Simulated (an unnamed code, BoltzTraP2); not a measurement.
# Carriers in VCl2O

Wanted: the gap, valleys, effective masses and constant-relaxation-time transport of VCl2O.

Calculated with the unnamed code; DFT LDA+U, scalar-relativistic, plane waves, PAW.

Most raw output is cut from this account.

### 1. The starting structure

Symmetry: Imm2, No. 44, orthorhombic system. The conventional cell has a = 3.503 Å, b = 13.173 Å, c = 3.740 Å, α = 90.00°, β = 90.00°, γ = 90.00°. Nearest to V lie 2 O at 1.69 to 2.05 Å and 4 Cl at 2.42 Å. Cl has 2 V at 2.42 Å nearest. Nearest to O lie 2 V at 1.69 to 2.05 Å. Farther neighbours and most contacts between anions are not listed.

### 2. A first look on a coarse mesh

A coarse mesh with broad smearing shows cheaply whether there is a gap and how far the cell is from rest, and whether the moments survive. The later settings follow from it.

File input.yaml:

```yaml
crystal:
  lattice:
    - [-1.75153, 6.586409, 1.869785]
    - [1.75153, -6.586409, 1.869785]
    - [1.75153, 6.586409, -1.869785]
  atoms:
    - { symbol: V, position: [0.937997, 0.937997, 0.0], spin: 2.0 }
    - { symbol: Cl, position: [0.869828, 0.495453, 0.374375] }
    - { symbol: Cl, position: [0.121078, 0.495453, 0.625625] }
    - { symbol: O, position: [0.486412, 0.486412, 0.0] }
kpoints:
  mp_grid: { grid: [8, 8, 8] }
hamiltonian:
  xc: lda
  hubbard: { sites: [{ species: V, l: d, u_eff: 3.25 }] }
scf:
  occupations: { method: gaussian, width: 0.1 }
  lower_state_search: "off"
output:
  forces: true
  stress: true
  eigenvalues: true
  populations: true
magnetization:
  spin_polarized: true
```

Run with:

```console
dft run input.yaml --threads 2 --pin off --max-ram 5120MiB --backend cpu --events-out ev --progress --plain --runs-dir out
```

The job ended after 15 s (2 threads of Intel Xeon 6975P-C (Granite Rapids), shared host; peak memory 0.66 GiB).

Numbers from this step:

| Item | Value |
| --- | --- |
| free energy | -5504.6631 eV |
| magnetization | 1 μB |
| absolute magnetization | 1.523 μB |
| site moments | 0.8127, -0.03325, -0.03325, -0.1449 μB |
| pressure | -6.662 GPa |
| energy per atom | -1376.1658 eV |
| volume per atom | 21.57 Å³ |
| gap by spin | 1.657, 2.691 eV |
| VBM k | 0.375, -0.375, -0.375 |
| CBM k | 0.25, -0.25, -0.25 |
| gap on the ground-state mesh | 1.657 eV |
| direct gap on the ground-state mesh | 1.782 eV |

Site moment by atom:

```tsv
atom	site moment (μB)
V1	0.813
Cl2	-0.033
Cl3	-0.033
O4	-0.145
```

Force by atom:

```tsv
atom	x (eV/Å)	y (eV/Å)	z (eV/Å)	size
V1	0.00	0.00	-1.15	1.15
Cl2	0.00	0.61	-0.01	0.61
Cl3	0.00	-0.61	-0.01	0.61
O4	0.00	0.00	1.17	1.17
```

The cell starts stretched (-6.7 GPa), and the mesh shows a gap of 1.66 eV.

### 3. Rough relaxation

The start is far from rest, so a rough relaxation on the coarse mesh comes first.

input.yaml, the sections that differ from step 2:

```yaml
crystal:
  lattice:
    - [-1.75153, 6.586409, 1.869785]
    - [1.75153, -6.586409, 1.869785]
    - [1.75153, 6.586409, -1.869785]
  atoms:
    - { symbol: V, position: [0.937997, 0.937997, 0.0], spin: 0.89 }
    - { symbol: Cl, position: [0.869828, 0.495453, 0.374375] }
    - { symbol: Cl, position: [0.121078, 0.495453, 0.625625] }
    - { symbol: O, position: [0.486412, 0.486412, 0.0], spin: -0.16 }
scf:
  occupations: { method: gaussian, width: 0.1 }
relax:
  adjacent_minimum: "off"
  f_tol: 0.05
  max_steps: 80
  cell: { stress_tol: 0.5 }
# kpoints, hamiltonian, output, magnetization: as in step 2
```

Elapsed: 2.1 min, on 2 threads; peak memory 0.76 GiB.

The steps of the relaxation:

```tsv
step	energy less that of the first step (eV)	largest force component (eV/Å)	pressure (GPa)	volume (Å³)
1	0.0000	1.1679	-6.66	86.28
2	-0.1572	0.5427	-1.85	80.00
3	-0.1887	0.0978	0.57	75.48
4	-0.2062	0.2491	1.30	72.29
5	-0.2174	0.1874	1.20	69.22
6	-0.2159	0.2937	0.66	70.17
7	-0.2180	0.0823	-0.10	71.19
8	-0.2189	0.0506	0.05	70.81
9	-0.2189	0.0098	0.00	70.88
10*	-0.2109	0.0089	-0.20	70.88
```

Relaxation steps marked * repeat the geometry before them on a plane-wave basis chosen anew for their cell, so energy and pressure can jump there.

Forces are held to the 4 operations that the run works with; a distortion that breaks them can't arise in this run.

```tsv
cell as run	before	after	change
a (Å)	7.067	6.232	-11.8 %
b (Å)	7.067	6.232	-11.8 %
c (Å)	7.067	6.232	-11.8 %
α (°)	151.30	148.26	-2.0 %
β (°)	42.51	47.18	+11.0 %
γ (°)	149.32	146.03	-2.2 %
volume (Å³/atom)	21.57	17.72	-17.8 %
```

The atoms that moved most (Å, as changes of fractional coordinates times the final cell):

```tsv
atom	dx	dy	dz	length
Cl3	0.000	0.179	0.010	0.179
Cl2	0.000	-0.179	0.010	0.179
V1	0.000	0.000	-0.013	0.013
O4	0.000	0.000	-0.008	0.008
```

Final coordinates:

```cif
data_structure
_symmetry_space_group_name_H-M 'P 1'
_symmetry_Int_Tables_number 1
_cell_length_a 6.2321
_cell_length_b 6.2321
_cell_length_c 6.2321
_cell_angle_alpha 148.258
_cell_angle_beta 47.175
_cell_angle_gamma 146.030
_cell_volume 70.88
loop_
_atom_site_label
_atom_site_type_symbol
_atom_site_fract_x
_atom_site_fract_y
_atom_site_fract_z
_atom_site_occupancy
V1 V 0.93452 0.93452 0.00000 1
Cl2 Cl 0.85701 0.49832 0.35869 1
Cl3 Cl 0.13963 0.49832 0.64131 1
O4 O 0.48416 0.48416 0.00000 1
```

This step gave:

```yaml
free_energy: -5504.8740 eV
absolute_magnetization: 1.398 μB
site_moments: 0.7427, -0.02133, -0.02133, -0.1108 μB
pressure: -0.1996 GPa
energy_per_atom: -1376.2185 eV
volume_per_atom: 17.72 Å³
gap_by_spin: 1.649, 2.649 eV
gap_on_the_ground_state_mesh: 1.649 eV
direct_gap_on_the_ground_state_mesh: 1.923 eV
```

Site moment by atom:

```tsv
atom	site moment (μB)
V1	0.743
Cl2	-0.021
Cl3	-0.021
O4	-0.111
```

The relaxation ends with a largest force component of 0.0089 eV/Å and a pressure of -0.20 GPa.

### 4. Relaxation

Gaps and masses hang on the geometry, which is therefore relaxed at this level first.

File input.yaml:

```yaml
crystal:
  lattice:
    - [-1.7042814757, 5.7113681986, 1.8205295804]
    - [1.7042814757, -5.7113681986, 1.8205295804]
    - [1.7042814757, 5.7113681986, -1.8205295804]
  atoms:
    - { symbol: V, position: [0.9345210751, 0.9345210751, 0.0], spin: 0.82 }
    - { symbol: Cl, position: [0.8570129997, 0.4983191725, 0.3586938272] }
    - { symbol: Cl, position: [0.1396253453, 0.4983191725, 0.6413061728] }
    - { symbol: O, position: [0.4841555799, 0.4841555799, 0.0], spin: -0.12 }
kpoints:
  mp_grid: { grid: [12, 12, 12] }
hamiltonian:
  xc: lda
  hubbard: { sites: [{ species: V, l: d, u_eff: 3.25 }] }
scf:
  occupations: { method: gaussian, width: 0.02 }
output:
  forces: true
  stress: true
  eigenvalues: true
  populations: true
  write_density: true
  write_potential: true
  elf: true
  volumetric_format: npy
magnetization:
  spin_polarized: true
relax:
  adjacent_minimum: "off"
  f_tol: 0.005
  max_steps: 80
  cell: { stress_tol: 0.05 }
```

Elapsed: 3.5 min, on 2 threads; peak memory 1.5 GiB; 6.8 min of CPU time.

The steps of the relaxation:

```tsv
step	energy less that of the first step (eV)	largest force component (eV/Å)	pressure (GPa)	volume (Å³)
1	0.0000	0.0088	-0.20	70.88
2	-0.0013	0.0190	-0.02	70.28
3	-0.0013	0.0095	0.00	70.31
4	-0.0014	0.0074	0.01	70.28
5	-0.0014	0.0254	-0.01	70.27
6	-0.0014	0.0008	0.01	70.27
7*	-0.0005	0.0008	-0.02	70.27
```

Relaxation steps marked * repeat the geometry before them on a plane-wave basis chosen anew for their cell, so energy and pressure can jump there. Relaxation step 5 was tried and not accepted.

The run keeps the 4 symmetry operations that it works with, so distortions that break them were not tested.

```tsv
conventional cell, symmetrised	before	after	change
a (Å)	3.409	3.408	-0.0 %
b (Å)	11.423	11.335	-0.8 %
c (Å)	3.641	3.638	-0.1 %
volume (Å³/atom)	17.72	17.57	-0.9 %
```

The atoms that moved most (Å, as changes of fractional coordinates times the final cell):

```tsv
atom	dx	dy	dz	length
Cl2	0.000	-0.012	0.001	0.012
Cl3	0.000	0.012	0.001	0.012
```

Final coordinates:

```cif
data_structure
_symmetry_space_group_name_H-M 'P 1'
_symmetry_Int_Tables_number 1
_cell_length_a 6.1914
_cell_length_b 6.1914
_cell_length_c 6.1914
_cell_angle_alpha 148.048
_cell_angle_beta 47.480
_cell_angle_gamma 145.828
_cell_volume 70.27
loop_
_atom_site_label
_atom_site_type_symbol
_atom_site_fract_x
_atom_site_fract_y
_atom_site_fract_z
_atom_site_occupancy
V1 V 0.93448 0.93448 0.00000 1
Cl2 Cl 0.85622 0.49855 0.35767 1
Cl3 Cl 0.14088 0.49855 0.64233 1
O4 O 0.48373 0.48373 0.00000 1
```

This step gave:

- free energy: -5504.8745 eV
- magnetization: 1.0000 μB
- absolute magnetization: 1.397 μB
- site moments: 0.7424, -0.02135, -0.02135, -0.1105 μB
- pressure: -0.01563 GPa
- energy per atom: -1376.2186 eV
- volume per atom: 17.57 Å³
- gap by spin: 1.644, 2.634 eV
- VBM k: 0.3333, -0.3333, -0.4167
- gap on the ground-state mesh: 1.644 eV
- direct gap on the ground-state mesh: 1.904 eV

Spin density in the ac plane of the cell as run, not the conventional one, at fractional y = 0.484, with atoms of Cl and O within 0.2 Å of it.

Values in e/Å³, 9 rows by 16 columns, each cell a mean:
```
 0.00  0.00  0.00  0.00  0.00  0.00 -0.02 -0.08 -0.13 -0.08 -0.01  0.00  0.00  0.00  0.00  0.00
-0.01  0.00  0.00  0.00  0.00  0.00  0.00  0.00 -0.01 -0.01  0.00  0.02  0.01  0.00  0.00  0.00
-0.01 -0.01  0.01  0.01  0.00  0.00  0.00  0.00  0.00  0.00  0.01  0.02  0.04  0.03  0.01  0.00
-0.01 -0.02 -0.01  0.00  0.00  0.00  0.00  0.00  0.00  0.00  0.00  0.00  0.01  0.02  0.02  0.01
 0.01  0.00 -0.01 -0.01 -0.01  0.00  0.00  0.00  0.00  0.00  0.00 -0.01 -0.01 -0.01  0.00  0.00
 0.00  0.01  0.01  0.01  0.00  0.00  0.00  0.00  0.00  0.00  0.00  0.00  0.00  0.00 -0.02 -0.01
 0.00  0.00  0.01  0.01  0.00  0.00  0.00  0.00  0.00  0.00  0.00  0.00  0.01  0.01  0.00 -0.01
 0.00  0.00  0.00  0.00  0.00 -0.01 -0.03 -0.02 -0.01  0.00  0.00  0.00  0.00  0.00  0.00  0.00
 0.00  0.00  0.00  0.00  0.00 -0.02 -0.09 -0.16 -0.12 -0.03  0.00  0.00  0.00  0.00  0.00  0.00
```
Columns run along a (6.2 Å), rows up along c (6.2 Å). Atoms in or near the plane, at fractional coordinates: Cl at (0.86, 0.36), Cl at (0.14, 0.64), O at (0.48, 0.00).

Electrostatic potential energy in the ac plane of the cell as run, not the conventional one, at fractional y = 0.484, with atoms of Cl and O within 0.2 Å of it. With pseudopotentials it is smooth inside the atoms' cores, unlike the true potential.

Ten even steps from '_' (-47 eV) to '@' (12 eV), each cell a mean:
```
@@@@@@@@@@@@@@==__..++@@@@@@@@@@@@
@@@@@@@@@@@@@@%%++--==%%@@@@@@@@@@
%%%%@@@@@@@@@@@@@@####%%%%@@@@@@%%
====##@@@@@@@@@@@@@@@@%%%%%%@@%%**
::__::**@@@@@@@@@@@@@@%%%%%%%%%%**
--____..**@@@@@@@@@@@@@@%%%%%%%%##
**..____--%%@@@@@@@@@@@@%%%%%%@@%%
%%**::__::**@@@@@@@@@@%%##%%%%@@@@
@@%%##====**@@@@@@@@@@##==--++%%@@
@@@@@@%%%%%%@@@@@@@@@@##::__..==%%
%%@@@@@@@@@@@@@@@@@@@@%%==______++
##@@@@@@@@@@@@@@@@@@@@@@%%--____::
++%%@@@@@@@@@@@@@@@@@@@@@@##--....
**%%@@@@@@@@@@@@@@@@@@@@@@@@%%**++
%%@@@@@@@@%%****%%@@@@@@@@@@@@@@%%
@@@@@@@@@@%%==..--##@@@@@@@@@@@@@@
@@@@@@@@@@@@**..__--%%@@@@@@@@@@@@
```
Columns run along a (6.2 Å; values clipped at the 3rd and 97th percentile), rows up along c (6.2 Å). Atoms in or near the plane, at fractional coordinates: Cl at (0.86, 0.36), Cl at (0.14, 0.64), O at (0.48, 0.00).

ELF in the ac plane of the cell as run, not the conventional one, at fractional y = 0.484, with atoms of Cl and O within 0.2 Å of it. It is the smooth field of the valence electrons, not physical close to the nuclei.

Ten even steps from '_' (0.01) to '@' (0.88), each cell a mean:
```
..________::**%%**##%%**..__::--::
**==..______--##%%%%@@##--..--**##
@@%%**--______--**%%%%**--..--%%@@
@@@@@@%%--______..--==--::..--##@@
@@%%@@@@%%--________......__..**@@
%%**++%%@@##::____::::::......--%%
%%##==**@@@@++____==**##**--....++
++%%%%%%@@@@##::__==%%@@@@%%**::::
::++%%@@@@@@%%==__--%%@@@@@@%%**--
--::==##@@@@%%++__..**@@@@####%%##
**::..::++**++==..__--%%@@##==**%%
@@++..__........____..**@@@@****%%
@@##::__..::..________::##@@@@%%@@
@@%%==..--****++::______::**@@@@@@
@@%%==..--%%@@%%##==..____..==##@@
****--..::##@@%%%%%%==..______::==
..::..____++%%##++%%%%--__________
```
Columns run along a (6.2 Å), rows up along c (6.2 Å). Atoms in or near the plane, at fractional coordinates: Cl at (0.86, 0.36), Cl at (0.14, 0.64), O at (0.48, 0.00).

### 5. Tighter thresholds

The runs that follow take small differences, which need a base closer to rest than an ordinary relaxation gives.

input.yaml, the sections that differ from step 4:

```yaml
crystal:
  lattice:
    - [-1.7040513557, 5.6674591268, 1.8190661957]
    - [1.7040513557, -5.6674591268, 1.8190661957]
    - [1.7040513557, 5.6674591268, -1.8190661957]
  atoms:
    - { symbol: V, position: [0.9344823302, 0.9344823302, 0.0], spin: 0.82 }
    - { symbol: Cl, position: [0.8562204979, 0.4985527437, 0.3576677541] }
    - { symbol: Cl, position: [0.1408849896, 0.4985527437, 0.6423322459] }
    - { symbol: O, position: [0.4837271824, 0.4837271824, 0.0], spin: -0.12 }
relax:
  adjacent_minimum: "off"
  f_tol: 0.001
  max_steps: 60
  cell: { stress_tol: 0.01 }
# kpoints, hamiltonian, scf, output, magnetization: as in step 4
```

Run time: 2.9 min. Hardware: 2 threads; peak memory 1.4 GiB; 5.6 min of CPU time.

Little changed from the start: no atom moved by 0.005 Å and no cell edge by 0.1 %.

Numbers from this step:

| Property | Result |
| --- | --- |
| site moments | 0.7425, -0.02138, -0.02138, -0.1105 μB |
| pressure | -0.001419 GPa |
| volume per atom | 17.55 Å³ |
| gap by spin | 1.641, 2.630 eV |
| gap on the ground-state mesh | 1.641 eV |
| direct gap on the ground-state mesh | 1.902 eV |

Spin density in the ac plane of the cell as run, not the conventional one, at fractional y = 0.484, with atoms of Cl and O within 0.2 Å of it.

Ten even steps from '_' (-0.19 e/Å³) to '@' (0.04 e/Å³), each cell a mean:
```
%%%%%%%%%%%%##==__..**%%%%%%%%%%%%
%%%%%%%%%%%%%%##++==**%%%%%%%%%%%%
%%%%%%%%%%%%%%%%######%%%%%%%%%%%%
##%%%%%%%%%%%%%%%%%%%%%%@@@@%%%%%%
####%%%%%%%%%%%%%%%%%%%%@@@@@@%%%%
####%%%%%%%%%%%%%%%%%%%%%%@@@@%%%%
######%%%%%%%%%%%%%%%%%%%%%%@@@@%%
%%########%%%%%%%%%%%%%%%%%%%%%%%%
%%%%########%%%%%%%%%%########%%%%
%%%%%%%%%%%%%%%%%%%%%%%%########%%
%%%%%%%%%%%%%%%%%%%%%%%%%%%%%%####
%%%%%%%%%%%%%%%%%%%%%%%%%%%%%%####
%%%%%%%%%%%%%%%%%%%%%%%%%%%%%%%%##
##%%%%%%%%%%####%%%%%%%%%%%%%%%%##
%%%%%%%%%%##****##%%%%%%%%%%%%%%%%
%%%%%%%%%%##++----##%%%%%%%%%%%%%%
%%%%%%%%%%##**..__--##%%%%%%%%%%%%
```
Columns run along a (6.2 Å), rows up along c (6.2 Å). Atoms in or near the plane, at fractional coordinates: Cl at (0.86, 0.36), Cl at (0.14, 0.64), O at (0.48, 0.00).

Electrostatic potential energy in the ac plane of the cell as run, not the conventional one, at fractional y = 0.484, with atoms of Cl and O within 0.2 Å of it. With pseudopotentials it is smooth inside the atoms' cores, unlike the true potential.

Ten even steps from '0' (-47 eV) to '9' (12 eV), each cell a mean:
```
99999994015999999
99999998534899999
88999999977889998
44799999999888986
20269999999888886
30016999999988887
61003899999988898
86202699999878899
98744699999743689
99988899999720148
89999999999840005
79999999999983002
58999999999997311
68999999999999865
89999866899999998
99999841379999999
99999961038999999
```
Columns run along a (6.2 Å; values clipped at the 3rd and 97th percentile), rows up along c (6.2 Å). Atoms in or near the plane, at fractional coordinates: Cl at (0.86, 0.36), Cl at (0.14, 0.64), O at (0.48, 0.00).

Valence density in the ac plane of the cell as run, not the conventional one, at fractional y = 0.484, with atoms of Cl and O within 0.2 Å of it. It is the smooth field of the valence electrons, not physical close to the nuclei.

Ten steps, logarithmic in the rise over the least value, from '0' (0.0 e/Å³) to '9' (6.8 e/Å³), each cell a mean:
```
10000147997421111
21000024787531223
54210001456532234
66531000134432345
76653100012232245
66565310012222235
56566420012333223
45667531013455422
23566542013566643
22345432012566664
42223321001466466
53222221000256556
64222221000025667
54223443200002456
43223566520000234
22112579852000012
11101379985200000
```
Columns run along a (6.2 Å), rows up along c (6.2 Å). Atoms in or near the plane, at fractional coordinates: Cl at (0.86, 0.36), Cl at (0.14, 0.64), O at (0.48, 0.00).

### 6. Band mesh and path

A mesh of 12×12×12 points at fixed density shows where the extrema lie and feeds the interpolation.

File input.yaml:

```yaml
crystal:
  lattice:
    - [-1.7043102143, 5.6629686708, 1.8187865877]
    - [1.7043102143, -5.6629686708, 1.8187865877]
    - [1.7043102143, 5.6629686708, -1.8187865877]
  atoms:
    - { symbol: V, position: [0.9345475495, 0.9345475495, 0.0], spin: 0.82 }
    - { symbol: Cl, position: [0.8561079855, 0.4985369398, 0.3575710456] }
    - { symbol: Cl, position: [0.1409658942, 0.4985369398, 0.6424289544] }
    - { symbol: O, position: [0.4836935709, 0.4836935709, 0.0], spin: -0.12 }
kpoints:
  mp_grid: { grid: [12, 12, 12] }
  band_path:
    path:
      - [[0.0, 0.0, 0.0], [0.5, -0.5, 0.5], [0.27264378, -0.27264378, 0.72735622]]
      - [[-0.27264378, 0.27264378, 0.27264378], [0.0, 0.0, 0.0], [0.27578785, 0.27578785, -0.27578785]]
      - [[0.72421215, -0.27578785, 0.27578785], [0.5, -0.5, 0.5]]
      - [[0.0, 0.0, 0.0], [0.0, 0.5, 0.0], [0.25, 0.25, 0.25], [0.5, 0.0, 0.0], [0.0, 0.0, 0.0], [0.0, 0.0, 0.5], [0.25, 0.25, 0.25]]
    npoints: 8
hamiltonian:
  xc: lda
  hubbard: { sites: [{ species: V, l: d, u_eff: 3.25 }] }
scf:
  occupations: { method: gaussian, width: 0.01 }
  n_extra_bands: 10
output:
  eigenvalues: true
  populations: true
  boltztrap: { nscf_kmesh: [12, 12, 12] }
magnetization:
  spin_polarized: true
checkpoint:
  read: start.run
  write: ck
  compress: false
  write_wavefunctions: false
  write_every: 100000
```

Elapsed: 39 s, on 2 threads; peak memory 1.3 GiB.

The electronic bands at the labelled points (eV, zero at the Fermi level of the run; # counts the bands kept):

```tsv
point	up #9	up #10	up #11	up #12	down #7	down #8	down #9	down #10
Γ	-1.27	-1.05	0.96	1.34	-1.51	-1.25	-1.17	1.79
halfway	-1.71	-0.99	0.93	1.35	-1.87	-1.63	-1.24	1.78
X	-1.67	-1.14	0.90	1.39	-1.76	-1.61	-1.53	1.76
halfway	-1.33	-0.84	1.14	1.18	-1.92	-1.66	-1.35	1.78
F0	-1.23	-1.16	0.85	1.35	-2.01	-1.78	-1.24	1.64
jump to Σ0	-1.23	-1.16	0.85	1.35	-2.01	-1.78	-1.24	1.64
halfway	-1.61	-1.10	1.11	1.16	-1.93	-1.69	-1.46	1.89
Γ	-1.27	-1.05	0.96	1.34	-1.51	-1.25	-1.17	1.79
halfway	-1.52	-1.34	2.06	2.09	-1.77	-1.75	-1.36	2.19
Λ0	-1.51	-1.08	2.69	2.71	-2.53	-1.96	-1.10	2.18
jump to G0	-1.51	-1.08	2.69	2.71	-2.53	-1.96	-1.10	2.18
halfway	-1.46	-0.98	1.77	1.78	-2.29	-1.95	-1.03	2.06
X	-1.67	-1.14	0.90	1.39	-1.76	-1.61	-1.53	1.76
jump to Γ	-1.27	-1.05	0.96	1.34	-1.51	-1.25	-1.17	1.79
halfway	-1.56	-0.94	1.85	1.93	-2.09	-1.58	-1.41	2.53
R	-1.45	-1.25	2.65	2.79	-2.86	-2.32	-1.45	3.17
halfway	-1.42	-1.26	2.65	2.79	-2.88	-2.35	-1.43	3.17
W	-1.38	-1.27	2.65	2.79	-2.92	-2.38	-1.41	3.17
halfway	-1.70	-0.91	2.42	2.73	-2.44	-1.86	-1.68	2.86
S	-1.66	-1.23	2.68	2.74	-1.94	-1.80	-1.41	2.20
halfway	-1.49	-1.32	1.92	1.95	-1.78	-1.57	-1.44	2.17
Γ	-1.27	-1.05	0.96	1.34	-1.51	-1.25	-1.17	1.79
halfway	-1.52	-1.05	1.13	1.16	-1.86	-1.68	-1.40	1.86
T	-1.27	-1.23	0.82	1.37	-2.11	-1.78	-1.27	1.62
halfway	-1.27	-1.22	1.85	1.92	-2.77	-1.90	-1.27	2.60
W	-1.38	-1.27	2.65	2.79	-2.92	-2.38	-1.41	3.17
```

No band crosses the Fermi level on this path.

(Continued in part 2 of 3.)

[Launcher and loader lines and one remark on files are left out of these logs.]

[Logs are printed without paths, hosts, clocks, repeated set-up lines and the standing remarks that a program may print on its own settings, such as how far it seeks lower states.]

[Hosts, paths, dates, database ids (printed as entryN), source tags and the programs' standing remarks are cut or masked in the printed files.]
